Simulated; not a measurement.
## GaN (P6_3mc): energy less the reference against volume, fitted and tested on a withheld row

The database entry behind the starting cell differs from later determinations by our own check (about 0.3 % short, ideal inner coordinate), so it need not match the best structure at ambient conditions.

System: GaN (P6_3mc), 2 N and 2 Ga in the cell. From the study “Phonons of GaN (P6_3mc) against volume”.

Method: DFT PBE, scalar-relativistic, plane waves, PAW; PAW set soft_1. Settings shared by all rows: cutoff 420 eV. Only the zone centre was solved, so an instability at another wavevector cannot show here.

Each row is one cell with its response, relaxed at fixed volume as far as symmetry leaves anything free; energies are extrapolated to zero smearing, and E0 is that at rest; the axis is the Cartesian z axis of the cell; shape and atoms are relaxed in each cell where symmetry leaves them free.

Results; the value marked ? is withheld:

| volume (Å³/atom) | energy less the reference (meV/atom) |
| --- | --- |
| 10.585 | 76.26 |
| 10.82 | 46.93 |
| 11.055 | 25.41 |
| 11.29 | 10.88 |
| 11.526 | ? |
| 11.643 | 0.65 |
| 11.761 | 0.00 |
| 11.996 | 2.43 |
| 12.231 | 9.40 |
| 12.467 | 20.42 |

Q: What energy less the reference should the row at volume = 11.526 Å³/atom hold? Fit a suitable law to the other rows.

**Law.** Energy against volume follows the Birch–Murnaghan form, which is a polynomial in the Eulerian strain: third order, a cubic in t = (V/11.643)^(−2/3) − 1. In symbols, E = c0 + c1 t + c2 t² + c3 t³, with energy less the reference in meV/atom.

**Fit.** Least squares on 9 rows gives c0 = 0.65148, c1 = 192.858, c2 = 14432.1 and c3 = 3240.92.

| volume (Å³/atom) | t | computed | fit | computed − fit |
| --- | --- | --- | --- | --- |
| 10.585 | 0.065572 | 76.26 | 76.264 | -0.004 |
| 10.82 | 0.050087 | 46.93 | 46.924 | 0.006 |
| 11.055 | 0.035152 | 25.41 | 25.405 | 0.005 |
| 11.29 | 0.020737 | 10.88 | 10.886 | -0.006 |
| 11.643 | 0 | 0.65 | 0.651 | -0.001 |
| 11.761 | -0.0067 | 0.00 | 0.006 | -0.006 |
| 11.996 | -0.019715 | 2.43 | 2.434 | -0.004 |
| 12.231 | -0.032312 | 9.40 | 9.379 | 0.021 |
| 12.467 | -0.044563 | 20.42 | 20.431 | -0.011 |

The slope vanishes at t = -0.006697, so the minimum lies at V = 11.643 × (1 + t)^(−3/2) = 11.76 Å³/atom. There B = V d²E/dV² = (4/9)(1 + t)² (d²E/dt²) / V = 172 GPa.

**Prediction.** At volume = 11.526 Å³/atom, t = 0.0067559, so the law predicts 2.614 meV/atom. The computed value is 2.62 meV/atom, within one unit of its last digit of the prediction. The row lies between fitted rows, so this is an interpolation. The miss is of the size of the rounding of the printed values.

Measured cost of this study's runs, whether or not they are used above (PBE, GaN, 4 atoms, cutoff 420 eV), all on 4 threads of Arm Neoverse V2, shared host:

| run | k-mesh | runs | wall time |
| --- | --- | --- | --- |
| cell relaxation | 12×12×6 | 1 | 15 s |
| cell relaxation | 18×18×8 | 10 | 9.5 to 19 s each |
| DFPT phonons and Raman tensors | 18×18×8 | 1 | 13 min |
| DFPT phonons | 18×18×8 | 9 | 3 to 3.6 min each |

[Hosts, paths, dates, database ids (printed as entryN), source tags and the programs' standing remarks are cut or masked in the printed files.]
